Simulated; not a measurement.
# HfO2: hot electrons and the phonons, part 3 of 3

How does electronic heating change the bonding of HfO2?

DFT LDA, scalar-relativistic, plane waves, PAW.

So far. Step 9 (Ground state, smearing width 0.9 eV, width 0.9 eV): Against step 7 (now smearing width 0.9 eV and width 0.9 eV), the free energy moves by -113.3 meV an atom, the gap on the ground-state mesh goes from 3.53 to 3.72 eV and the pressure goes from -16.17 to -12.37 GPa. Step 10 (Phonons, smearing width 0.9 eV, width 0.9 eV): Against step 8 (now smearing width 0.9 eV and width 0.9 eV), the free energy moves by -113.3 meV an atom and the gap on the ground-state mesh goes from 3.53 to 3.72 eV.

## (12) Dispersion with thermal carriers, carrier screening no (continued)

The modes has structure finer than the step of the table below, so its rows give means over 25 cm⁻¹, whole bins alone (the curve runs from -259 to 680 cm⁻¹). Peaks (cm⁻¹: height): Hf 71.4: 0.0563, 160.0: 0.0211; O 254.5: 0.0137, 538.0: 0.0279.

Phonopy on the run's constants, 19x19x19 mesh, Gaussian sigma 6.7 cm⁻¹. Modes against wavenumber; means over each step; values in 1/cm⁻¹/cell:

| wavenumber (cm⁻¹) | Hf | O |
| --- | --- | --- |
| -225 | 0 | 6.2e-4 |
| -200 | 0 | 9.2e-4 |
| -175 | 0 | 8.5e-4 |
| -150 | 0 | 0.00115 |
| -125 | 0 | 7.5e-4 |
| -100 | 3.8e-6 | 7.4e-4 |
| -75 | 1.0e-5 | 6.5e-4 |
| -50 | 7.5e-6 | 6.4e-4 |
| -25 | 9.4e-6 | 3.9e-4 |
| 0 | 3.8e-5 | 1.7e-4 |
| 25 | 8.1e-4 | 1.6e-4 |
| 50 | 0.0151 | 5.6e-4 |
| 75 | 0.0397 | 0.00110 |
| 100 | 0.0126 | 9.9e-4 |
| 125 | 0.0107 | 0.00229 |
| 150 | 0.0156 | 0.00319 |
| 175 | 0.0127 | 0.00386 |
| 200 | 0.00640 | 0.00625 |
| 225 | 0.00283 | 0.0104 |
| 250 | 5.3e-4 | 0.0131 |
| 275 | 3.2e-4 | 0.0116 |
| 300 | 2.6e-4 | 0.0105 |
| 325 | 1.9e-4 | 0.0102 |
| 350 | 1.5e-4 | 0.0107 |
| 375 | 1.3e-4 | 0.00884 |
| 400 | 1.6e-4 | 0.00907 |
| 425 | 9.5e-5 | 0.00684 |
| 450 | 5.0e-5 | 0.00908 |
| 475 | 3.8e-5 | 0.0137 |
| 500 | 4.3e-5 | 0.0141 |
| 525 | 7.5e-5 | 0.0214 |
| 550 | 2.2e-4 | 0.0238 |
| 575 | 6.5e-4 | 0.0196 |
| 600 | 3.5e-4 | 0.0121 |
| 625 | 1.1e-4 | 0.00730 |
| 650 | 1.4e-5 | 0.00205 |

Transverse modes. Infrared lines, with heights relative to the strongest:

| position (cm⁻¹) | label | IR intensity ((D/A)^2/amu), degenerate modes summed, relative |
| --- | --- | --- |
| 174 | T1u | 100 |
| 538 | T2g | 0.0 |

Lorentz oscillators from the run's modes, damping 2 % of each frequency (typed, at least 3 cm⁻¹). Table of reflectivity, E along x by wavenumber; read off at these points:

wavenumber (cm⁻¹), reflectivity, E along x and a bar:
```
     25.0      0.599 ##################
     50.0      0.608 ##################
     75.0      0.625 ###################
    100.0      0.651 ####################
    125.0      0.692 #####################
    150.0      0.762 #######################
    175.0      0.956 #############################
    200.0      0.989 ##############################
    225.0      0.991 ##############################
    250.0      0.991 ##############################
    275.0      0.991 ##############################
    300.0      0.991 ##############################
    325.0      0.991 ##############################
    339.1      0.991 ##############################
    350.0      0.990 ##############################
    375.0      0.989 ##############################
    400.0      0.988 ##############################
    425.0      0.986 ##############################
    450.0      0.984 ##############################
    475.0      0.981 ##############################
    500.0      0.975 ##############################
    525.0      0.965 #############################
    550.0      0.942 #############################
    575.0      0.843 ##########################
    600.0      0.068 ##
    625.0      0.004 
    650.0      0.001 
    675.0      0.010 
    700.0      0.021 #
    725.0      0.032 #
    750.0      0.041 #
    775.0      0.051 #
    800.0      0.059 ##
    825.0      0.066 ##
    850.0      0.072 ##
    875.0      0.078 ##
    900.0      0.083 ##
```

## (13) Dispersion with thermal carriers, carrier screening yes

input.yaml

```yaml
crystal:
  lattice:
    - [0.0, 2.5575, 2.5575]
    - [2.5575, 0.0, 2.5575]
    - [2.5575, 2.5575, 0.0]
  atoms:
    - { symbol: Hf, position: [0.0, 0.0, 0.0] }
    - { symbol: O, position: [0.25, 0.25, 0.25] }
    - { symbol: O, position: [0.75, 0.75, 0.75] }
kpoints:
  mp_grid: { grid: [12, 12, 12] }
hamiltonian:
  xc: lda
scf:
  occupations: { method: fermi_dirac, width: 0.2 }
  n_extra_bands: 9
output:
  eigenvalues: true
phonons:
  method: dfpt
  qmesh: [2, 2, 2]
  temperatures: { t_max: 1000, t_step: 50 }
  qpath:
    path:
      - [[0.0, 0.0, 0.0], [0.5, 0.0, 0.5], [0.625, 0.25, 0.625]]
      - [[0.375, 0.375, 0.75], [0.0, 0.0, 0.0], [0.5, 0.5, 0.5], [0.5, 0.25, 0.75], [0.5, 0.0, 0.5]]
    npoints: 10
  carrier_screening: true
```

Command:

```bash
$ dft run input.yaml --threads 4 --pin off --max-ram 8192MiB --backend cpu --events-out ev --progress --plain --runs-dir out
```

Numbers of over 12 decimals in the logs are rounded to 6 here.

The program printed:

```text
[...]
Crystal: 3 atoms, lattice volume = 33.456 Å³
Basis set: ecut = 420 eV, 645 PW (Γ), exchange–correlation on 50×50×50 points (8 copies of the dense FFT grid, shifted against one another)
Bands: 28, of which v1, the nominal top of the filled ones, is band 19 counted from 1 (18 counted from 0)
Symmetry: 48 space group operations
k-points: 72 of 1728
[...]
ω (cm⁻¹)  modes    IR ((D/Å)²/amu)
        174.38      2            52.5703
        537.65      3             0.0000
        582.20      1            26.2852
  the carriers of the deck's filling screen more than half of the dipole–dipole term, in a medium of the cell's mean ε∞, within 1.35e-2 Å⁻¹ of Γ, 7.76e-3 of the lattice's Debye wave vector; it is laid as they screen it
--- Phonons (arbitrary-q DFPT): 3 irreducible q on the 2×2×2 mesh ---
[...]
interpolated dispersion: 63 rows × 9 modes
[...]
[key lines of the parts left out:]
SCF converged after 9 iterations
Free energy (F): -16592.866167 eV
Fermi energy:    16.863858 eV
```

The job ended after 86 s (4 threads of Arm Neoverse V1, shared host; peak memory 1.3 GiB).

This step gave:

```yaml
share_imaginary: 0.0168
highest_frequency: 649.5 cm⁻¹
mean_frequency: 313.6 cm⁻¹
```

ε∞:

```
5.43 0.00 0.00
0.00 5.43 0.00
0.00 0.00 5.43
```

The run repeats step 12 in energy and in the highest frequency.

## (14) Summary of results

```json
{"Fermi-Dirac width x as an electron temperature (eV), first and last": "0.05 and 0.9", "electron temperature (K), first and last": "580 and 10444", "pressure change (GPa), first and last": "0.001 and 4.176", "gap between the band sets (eV), first and last": "3.505 and 3.719", "Fermi level - valence top (eV), first and last": "1.768 and 1.862", "highest Γ mode (cm⁻¹), first and last": "537.6 and 526", "lowest optical Γ mode (cm⁻¹), first and last": "174.4 and 207.3"}
```

What this shows: With a Fermi–Dirac width of 0.9 eV the highest zone-centre frequency falls by 2.2 %. The highest zone-centre frequency goes from 538 to 526 cm⁻¹ at the last point. At the last point the carriers raise the mean pressure on the clamped cell by 4.2 GPa. Frequencies are ranked by size, not followed by pattern, so where modes cross a single mode can soften far more than these figures show. In the members of the series only the zone centre was solved for the phonons. The ions stay cold while the electrons are hot. Spin–orbit coupling is left out, which can shift and split bands of the heavier elements.

[Launcher and loader lines and one remark on files are left out of these logs.]

[Logs are printed without paths, hosts, clocks, repeated set-up lines and the standing remarks that a program may print on its own settings, such as how far it seeks lower states.]

[Hosts, paths, dates, database ids (printed as entryN), source tags and the programs' standing remarks are cut or masked in the printed files.]
